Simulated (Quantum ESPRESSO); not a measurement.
# Fixed-spin-moment curve of AlCr2

How stiff is the total moment of AlCr2, and does E(M) have further minima?

Program: Quantum ESPRESSO 7.5. Level of theory: PBEsol; plane waves with GBRV 1.5 PBEsol potentials, no spin-orbit coupling. Results are calculated unless marked as measured.

### Step 1. Set-up

Symmetry: I4/mmm, No. 139, tetragonal system. Conventional cell: a = 2.931 Å, b = 2.931 Å, c = 8.626 Å, α = 90.00°, β = 90.00°, γ = 90.00°. Nearest to Al lie 10 Cr at 2.61 to 2.72 Å. Nearest to Cr lie 4 Cr at 2.36 Å and 5 Al at 2.61 to 2.72 Å. Farther neighbours are not listed.

The cell comes from Materials Project 2023-11-01, a database of computed structures, and need not be the stable phase.

### Step 2. No moment imposed

The input, pw.in:

```
&CONTROL
  calculation = 'scf'
  prefix = 'pwscf'
  outdir = './tmp'
  pseudo_dir = './pseudo'
  disk_io = 'nowf'
  tprnfor = .true.
  tstress = .true.
/
&SYSTEM
  ibrav = 0
  celldm(1) = 8
  nat = 3
  ntyp = 2
  ecutwfc = 40
  ecutrho = 280
  nbnd = 26
  occupations = 'smearing'
  smearing = 'fd'
  degauss = 0.00367493
  nspin = 2
  starting_magnetization(1) = 0
  starting_magnetization(2) = 0.1786
/
&ELECTRONS
  conv_thr = 6d-09
  electron_maxstep = 150
  mixing_beta = 0.3
/
ATOMIC_SPECIES
Al     26.9815 al_pbesol_v1.uspp.F.UPF
Cr     51.9961 cr_pbesol_v1.5.uspp.F.UPF
CELL_PARAMETERS alat
  -0.3461481422970    0.3461481422970    1.0187613359333
   0.3461481422970   -0.3461481422970    1.0187613359333
   0.3461481422970    0.3461481422970   -1.0187613359333
ATOMIC_POSITIONS crystal
Al      0.0000000000    0.0000000000    0.0000000000
Cr      0.3154927300    0.3154927300    0.0000000000
Cr      0.6845072700    0.6845072700    0.0000000000
K_POINTS automatic
14 14 14 0 0 0
```

The run is started by

```
$ OMP_NUM_THREADS=1 mpirun -n 4 pw.x -nk 4 -in pw.in > pw.out
```

Output:

```text
Program PWSCF v.7.5 starts

     Message from routine setup:
     using ibrav=0 with symmetry is DISCOURAGED, use correct ibrav instead

     K-points division:     npool     =       4
     Subspace diagonalization in iterative solution of the eigenvalue problem:

     G-vector sticks info
     --------------------
     sticks:   dense  smooth     PW     G-vecs:    dense   smooth      PW
     Sum        1419     811    321                19719     8529    2105

     Using Slab Decomposition

     bravais-lattice index     =            0
     lattice parameter (alat)  =       8.0000  a.u.
     unit-cell volume          =     249.9922 (a.u.)^3
     number of atoms/cell      =            3
     number of atomic types    =            2
     number of electrons       =        31.00
     number of Kohn-Sham states=           26
     kinetic-energy cutoff     =      40.0000  Ry
     charge density cutoff     =     280.0000  Ry
     scf convergence threshold =      6.0E-09
     mixing beta               =       0.3000
     number of iterations used =            8  plain     mixing
     Exchange-correlation= SLA  PW   PSX  PSC
                           (   1   4  10   8   0   0   0)

     celldm(1)=   8.000000  celldm(2)=   0.000000  celldm(3)=   0.000000
     celldm(4)=   0.000000  celldm(5)=   0.000000  celldm(6)=   0.000000

     crystal axes: (cart. coord. in units of alat)
               a(1) = (  -0.346148   0.346148   1.018761 )
               a(2) = (   0.346148  -0.346148   1.018761 )
               a(3) = (   0.346148   0.346148  -1.018761 )

     reciprocal axes: (cart. coord. in units 2 pi/alat)
               b(1) = (  0.000000  1.444468  0.490792 )
               b(2) = (  1.444468  0.000000  0.490792 )
               b(3) = (  1.444468  1.444468  0.000000 )

     PseudoPot. # 1 for Al read from file:
     al_pbesol_v1.uspp.F.UPF
     Pseudo is Ultrasoft + core correction, Zval =  3.0
     Generated by new atomic code, or converted to UPF format
     Using radial grid of  893 points,  3 beta functions with:
                l(1) =   0
                l(2) =   1
                l(3) =   2
     Q(r) pseudized with  8 coefficients,  rinner =    0.900   0.900   0.900
                                                       0.900   0.900

     PseudoPot. # 2 for Cr read from file:
     cr_pbesol_v1.5.uspp.F.UPF
     Pseudo is Ultrasoft + core correction, Zval = 14.0
     Generated by new atomic code, or converted to UPF format
     Using radial grid of  857 points,  6 beta functions with:
                l(1) =   0
                l(2) =   0
                l(3) =   1
                l(4) =   1
                l(5) =   2
                l(6) =   2
     Q(r) pseudized with  8 coefficients,  rinner =    0.950   0.950   0.950
                                                       0.950   0.950

     atomic species   valence    mass     pseudopotential
     Al                3.00    26.98150     Al( 1.00)
     Cr               14.00    51.99610     Cr( 1.00)

     Starting magnetic structure
     atomic species   magnetization
     Al              0.000
     Cr              0.179

     16 Sym. Ops., with inversion, found

   Cartesian axes

     site n.     atom                  positions (alat units)
         1        Al     tau(   1) = (   0.0000000   0.0000000   0.0000000  )
         2        Cr     tau(   2) = (  -0.0000000  -0.0000000   0.6428236  )
         3        Cr     tau(   3) = (   0.0000000   0.0000000   1.3946991  )

     number of k points=   244  Fermi-Dirac smearing, width (Ry)=  0.0037

     Number of k-points >= 100: set verbosity='high' to print them.

     Dense  grid:    19719 G-vectors     FFT dimensions: (  50,  50,  50)

     Smooth grid:     8529 G-vectors     FFT dimensions: (  40,  40,  40)

     Check: negative core charge=   -0.000007
     Generating pointlists ...
     new r_m :   0.2546 (alat units)  2.0368 (a.u.) for type    1
     new r_m :   0.2300 (alat units)  1.8399 (a.u.) for type    2

     Initial potential from superposition of free atoms

     starting charge      28.9976, renormalised to      31.0000

     negative rho (up, down):  4.013E-04 2.777E-04
     Starting wfcs are   24 randomized atomic wfcs +    2 random wfcs

     Self-consistent Calculation

     iteration #  1     ecut=    40.00 Ry     beta= 0.30
     Davidson diagonalization with overlap
     ethr =  1.00E-02,  avg # of iterations =  5.7

     negative rho (up, down):  7.781E-04 1.274E-03

     total energy              =    -356.18786792 Ry
     estimated scf accuracy    <       5.70638785 Ry

     total magnetization       =     1.21 Bohr mag/cell
     absolute magnetization    =     1.34 Bohr mag/cell

     iteration #  2     ecut=    40.00 Ry     beta= 0.30
     Davidson diagonalization with overlap
     ethr =  1.00E-02,  avg # of iterations =  2.1

     negative rho (up, down):  3.709E-04 1.331E-03

     total energy              =    -357.29642764 Ry
     estimated scf accuracy    <       0.85601932 Ry

     total magnetization       =     2.05 Bohr mag/cell
     absolute magnetization    =     2.17 Bohr mag/cell

     iteration #  3     ecut=    40.00 Ry     beta= 0.30
     Davidson diagonalization with overlap
     ethr =  2.76E-03,  avg # of iterations =  1.3

     negative rho (up, down):  2.521E-04 1.669E-03

     total energy              =    -357.43217801 Ry
     estimated scf accuracy    <       0.09324419 Ry

     total magnetization       =     1.42 Bohr mag/cell
     absolute magnetization    =     1.60 Bohr mag/cell

     [... further iterations left out ...]

     iteration # 11     ecut=    40.00 Ry     beta= 0.30
     Davidson diagonalization with overlap
     ethr =  3.29E-08,  avg # of iterations =  2.4

     negative rho (up, down):  3.486E-04 3.510E-04

     total energy              =    -357.47157479 Ry
     estimated scf accuracy    <       0.00000245 Ry

     total magnetization       =     0.00 Bohr mag/cell
     absolute magnetization    =     0.01 Bohr mag/cell

     iteration # 12     ecut=    40.00 Ry     beta= 0.30
     Davidson diagonalization with overlap
     ethr =  7.90E-09,  avg # of iterations =  1.6

     negative rho (up, down):  3.488E-04 3.504E-04

     total energy              =    -357.47157662 Ry
     estimated scf accuracy    <       0.00000055 Ry

     total magnetization       =     0.01 Bohr mag/cell
     absolute magnetization    =     0.01 Bohr mag/cell

     iteration # 13     ecut=    40.00 Ry     beta= 0.30
     Davidson diagonalization with overlap
     ethr =  1.77E-09,  avg # of iterations =  2.0

     negative rho (up, down):  3.497E-04 3.494E-04

     total energy              =    -357.47157687 Ry
     estimated scf accuracy    <       0.00000006 Ry

     total magnetization       =     0.00 Bohr mag/cell
     absolute magnetization    =     0.00 Bohr mag/cell

     iteration # 14     ecut=    40.00 Ry     beta= 0.30
     Davidson diagonalization with overlap
     ethr =  2.06E-10,  avg # of iterations =  2.3

     negative rho (up, down):  3.497E-04 3.495E-04

     Magnetic moment per site  (integrated on atomic sphere of radius R)
     atom   1 (R=0.255)  charge=  1.5051  magn=  0.0001
     atom   2 (R=0.230)  charge= 11.9932  magn= -0.0003
     atom   3 (R=0.230)  charge= 11.9932  magn= -0.0003

     End of self-consistent calculation

     Number of k-points >= 100: set verbosity='high' to print the bands.

     the Fermi energy is    15.3205 ev

!    total energy              =    -357.47157740 Ry
     estimated scf accuracy    <          5.3E-09 Ry
     smearing contrib. (-TS)   =      -0.00165721 Ry
     internal energy E=F+TS    =    -357.46992019 Ry

     The total energy is F=E-TS. E is the sum of the following terms:
     one-electron contribution =    -190.20884868 Ry
     hartree contribution      =     109.59993881 Ry
     xc contribution           =     -48.85859735 Ry
     ewald contribution        =    -228.00241297 Ry

     total magnetization       =    -0.00 Bohr mag/cell
     absolute magnetization    =     0.00 Bohr mag/cell

     convergence has been achieved in  14 iterations

     negative rho (up, down):  3.497E-04 3.495E-04

     Forces acting on atoms (cartesian axes, Ry/au):

     atom    1 type  1   force =    -0.00000000   -0.00000000    0.00000000
     atom    2 type  2   force =     0.00000000    0.00000000   -0.00578259
     atom    3 type  2   force =     0.00000000   -0.00000000    0.00578259

     Total force =     0.008178     Total SCF correction =     0.000103

     Computing stress (Cartesian axis) and pressure

     negative rho (up, down):  3.497E-04 3.495E-04
          total   stress  (Ry/bohr**3)                   (kbar)     P=      -25.56
  -0.00015370   0.00000000   0.00000000          -22.61        0.00        0.00
   0.00000000  -0.00015370   0.00000000            0.00      -22.61        0.00
   0.00000000   0.00000000  -0.00021391            0.00        0.00      -31.47

=------------------------------------------------------------------------------=
   JOB DONE.
=------------------------------------------------------------------------------=
```

Elapsed: 3.7 min, on 4 MPI ranks of Intel Xeon Platinum 8175M at 2.50GHz (Skylake/Cascade Lake), shared host; peak memory 0.56 GiB.

Spin moment in the atom's sphere by atom:

| atom | spin moment in the atom's sphere (μB) |
| --- | --- |
| Al1 | 0.0001 |
| Cr2 | -0.0003 |
| Cr3 | -0.0003 |

This step gave:

| Property | Result |
| --- | --- |
| smearing term TS | 0.02255 eV |
| pressure | -2.556 GPa |
| magnetization | 0 μB |
| absolute magnetization | 0 μB |
| final state | non-magnetic |

### Step 3. Moment fixed at 0 μB

The two spin channels are filled to separate Fermi energies, so that the total moment meets the target. Half of the up one less the down one is the slope dE/dM.

pw.in: that of step 2 with these lines changed.

```diff
@@ -16,3 +16,3 @@
   ecutrho = 280
-  nbnd = 26
+  nbnd = 24
   occupations = 'smearing'
@@ -22,3 +22,4 @@
   starting_magnetization(1) = 0
-  starting_magnetization(2) = 0.1786
+  starting_magnetization(2) = 0.0089
+  tot_magnetization = 0
 /
```

Output:

```text
     [... lines left out ...]
Program PWSCF v.7.5 starts
     [... lines left out ...]
     number of atoms/cell      =            3
     [... lines left out ...]
     number of electrons       =        31.00 (up:  15.50, down:  15.50)
     number of Kohn-Sham states=           24
     kinetic-energy cutoff     =      40.0000  Ry
     charge density cutoff     =     280.0000  Ry
     scf convergence threshold =      6.0E-09
     [... lines left out ...]
     16 Sym. Ops., with inversion, found
     [... lines left out ...]
     number of k points=   244  Fermi-Dirac smearing, width (Ry)=  0.0037
     [... lines left out ...]
     iteration # 13     ecut=    40.00 Ry     beta= 0.30
     [... lines left out ...]
     Magnetic moment per site  (integrated on atomic sphere of radius R)
     atom   1 (R=0.255)  charge=  1.5051  magn=  0.0000
     atom   2 (R=0.230)  charge= 11.9932  magn= -0.0000
     atom   3 (R=0.230)  charge= 11.9932  magn= -0.0000
     [... lines left out ...]
     the spin up/dw Fermi energies are    15.3205   15.3205 ev
!    total energy              =    -357.47157740 Ry
     estimated scf accuracy    <          4.0E-10 Ry
     smearing contrib. (-TS)   =      -0.00165721 Ry
     [... lines left out ...]
     total magnetization       =    -0.00 Bohr mag/cell
     absolute magnetization    =     0.00 Bohr mag/cell
     convergence has been achieved in  13 iterations
     [... lines left out ...]
     Total force =     0.008163     Total SCF correction =     0.000117
     [... lines left out ...]
          total   stress  (Ry/bohr**3)                   (kbar)     P=      -25.44
     [... lines left out ...]
```

Wall time 3.2 min (4 MPI ranks); peak memory 0.58 GiB; 13 min of CPU time.

This step gave:

- magnetization: 0 μB
- absolute magnetization: 0 μB
- half the difference of the two Fermi energies: 0 meV
- largest moment: 0 μB

### Step 4. Moment fixed at 0.15 μB

pw.in: that of step 3 with these lines changed.

```diff
@@ -23,3 +23,3 @@
   starting_magnetization(2) = 0.0089
-  tot_magnetization = 0
+  tot_magnetization = 0.15
 /
```

Output:

```text
     [... lines left out ...]
Program PWSCF v.7.5 starts
     [... lines left out ...]
     number of atoms/cell      =            3
     [... lines left out ...]
     number of electrons       =        31.00 (up:  15.57, down:  15.43)
     number of Kohn-Sham states=           24
     kinetic-energy cutoff     =      40.0000  Ry
     charge density cutoff     =     280.0000  Ry
     scf convergence threshold =      6.0E-09
     [... lines left out ...]
     16 Sym. Ops., with inversion, found
     [... lines left out ...]
     number of k points=   244  Fermi-Dirac smearing, width (Ry)=  0.0037
     [... lines left out ...]
     iteration # 12     ecut=    40.00 Ry     beta= 0.30
     [... lines left out ...]
     Magnetic moment per site  (integrated on atomic sphere of radius R)
     atom   1 (R=0.255)  charge=  1.5051  magn= -0.0006
     atom   2 (R=0.230)  charge= 11.9932  magn=  0.0666
     atom   3 (R=0.230)  charge= 11.9932  magn=  0.0666
     [... lines left out ...]
     the spin up/dw Fermi energies are    15.3419   15.3034 ev
!    total energy              =    -357.47147338 Ry
     estimated scf accuracy    <          2.5E-09 Ry
     smearing contrib. (-TS)   =      -0.00162188 Ry
     [... lines left out ...]
     total magnetization       =     0.15 Bohr mag/cell
     absolute magnetization    =     0.15 Bohr mag/cell
     convergence has been achieved in  12 iterations
     [... lines left out ...]
     Total force =     0.007579     Total SCF correction =     0.000018
     [... lines left out ...]
          total   stress  (Ry/bohr**3)                   (kbar)     P=      -25.55
     [... lines left out ...]
```

It took 3.1 min on 4 MPI ranks; peak memory 0.55 GiB.

Spin moment in the atom's sphere by atom:

```
atom  spin moment in the atom's sphere (μB)
 Al1                                -0.0006
 Cr2                                 0.0666
 Cr3                                 0.0666
```

This step gave:

```
magnetization                                 : 0.15 μB
absolute magnetization                        : 0.152 μB
half the difference of the two Fermi energies : 19.2 meV
```

### Step 5. Moment fixed at 0.3 μB

pw.in: that of step 4 with these lines changed.

```diff
@@ -22,4 +22,4 @@
   starting_magnetization(1) = 0
-  starting_magnetization(2) = 0.0089
-  tot_magnetization = 0.15
+  starting_magnetization(2) = 0.0107
+  tot_magnetization = 0.3
 /
```

Output:

```text
     [... lines left out ...]
Program PWSCF v.7.5 starts
     [... lines left out ...]
     number of atoms/cell      =            3
     [... lines left out ...]
     number of electrons       =        31.00 (up:  15.65, down:  15.35)
     number of Kohn-Sham states=           24
     kinetic-energy cutoff     =      40.0000  Ry
     charge density cutoff     =     280.0000  Ry
     scf convergence threshold =      6.0E-09
     [... lines left out ...]
     16 Sym. Ops., with inversion, found
     [... lines left out ...]
     number of k points=   244  Fermi-Dirac smearing, width (Ry)=  0.0037
     [... lines left out ...]
     iteration # 12     ecut=    40.00 Ry     beta= 0.30
     [... lines left out ...]
     Magnetic moment per site  (integrated on atomic sphere of radius R)
     atom   1 (R=0.255)  charge=  1.5052  magn= -0.0009
     atom   2 (R=0.230)  charge= 11.9931  magn=  0.1326
     atom   3 (R=0.230)  charge= 11.9931  magn=  0.1326
     [... lines left out ...]
     the spin up/dw Fermi energies are    15.3716   15.2868 ev
!    total energy              =    -357.47113961 Ry
     estimated scf accuracy    <          7.1E-10 Ry
     smearing contrib. (-TS)   =      -0.00152018 Ry
     [... lines left out ...]
     total magnetization       =     0.30 Bohr mag/cell
     absolute magnetization    =     0.30 Bohr mag/cell
     convergence has been achieved in  12 iterations
     [... lines left out ...]
     Total force =     0.005992     Total SCF correction =     0.000047
     [... lines left out ...]
          total   stress  (Ry/bohr**3)                   (kbar)     P=      -24.49
     [... lines left out ...]
```

Wall time 2.9 min (4 MPI ranks); peak memory 0.57 GiB; 12 min of CPU time.

Numbers from this step:

```
magnetization                                 : 0.3 μB
absolute magnetization                        : 0.304 μB
half the difference of the two Fermi energies : 42.4 meV
largest moment                                : 0.1326 μB
```

(Continued in part 2 of 2.)

[Logs and program files are shortened in this print: banners, set-up blocks, solver, clock and traceback lines can be left out without a mark of their own.]

[Logs are printed without paths, hosts, clocks, repeated set-up lines and the standing remarks that a program may print on its own settings, such as how far it seeks lower states.]

[Hosts, paths, dates, database ids (printed as entryN), source tags and the programs' standing remarks are cut or masked in the printed files.]

[Where a cell is said to come from a database of computed structures, the database is the Materials Project.]
